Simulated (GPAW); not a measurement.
Two runs on Sr2TaGaO6 (I4/m).

```
Sr Ta Ga O
1.0
    -2.78769    2.78769    3.94745
     2.78770   -2.78769    3.94745
     2.78769    2.78769   -3.94745
Sr Ta Ga O
2 1 1 6
Direct
  0.75000 0.25000 0.50000
  0.25000 0.75000 0.50000
  0.50000 0.50000 0.00000
  0.00000 0.00000 0.00000
  0.24990 0.24990 0.00000
  0.75010 0.75010 0.00000
  0.23270 0.26710 0.49980
  0.26710 0.76730 0.03440
  0.76730 0.73290 0.50020
  0.73290 0.23270 0.96560
```

The cell and positions come from the Crystallography Open Database and are kept as given unless a step says otherwise. Spin-orbit coupling is left out unless a run names it.

The first (GPAW, G0W0 on LDA, PAW, 4×4×4 mesh, 262 bands, screening to 96 eV, Godby-Needs plasmon pole) moved the gap on the mesh from 3.94 eV to 5.97 eV.

Q: What gap does the second give (GPAW, one-shot PBE0 on LDA, PAW, 4×4×4 mesh, static)?

6.83 eV, that is +0.86 eV from the first. A hybrid holds a fixed share of exchange, and no screening is computed.

Wall times in the study that this comes from, which may hold more runs than are used here (GPAW, Sr2TaGaO6, 10 atoms, cutoff 600 eV), all on 4 MPI ranks of Intel Xeon Platinum 8488C (Sapphire Rapids), shared host:

| run | level | k-mesh | bands | screening cutoff | frequencies | wall time |
| --- | --- | --- | --- | --- | --- | --- |
| SCF | LDA | 6×6×6 | – | – | – | 1.9 min |
| states at fixed density | LDA | 4×4×4 | 573 | – | – | 3.4 min |
| G0W0 | LDA | 4×4×4 | 262 | 96 eV | plasmon pole | 7.5 min |
| hybrid levels | PBE0 on LDA | 4×4×4 | – | – | – | 7.4 s |

Each time is that of one step. Some steps read the files of earlier runs, which need not all be listed here.

[Paths, hosts, dates, memory and timing lines, banners, echoed tables and standing remarks are left out of the program output.]

[Logs are printed without paths, hosts, clocks, repeated set-up lines and the standing remarks that a program may print on its own settings, such as how far it seeks lower states.]

[Runs of the session that timed out or met a known fault of the program may be left out.]

[Hosts, paths, dates, database ids (printed as entryN), source tags and the programs' standing remarks are cut or masked in the printed files.]
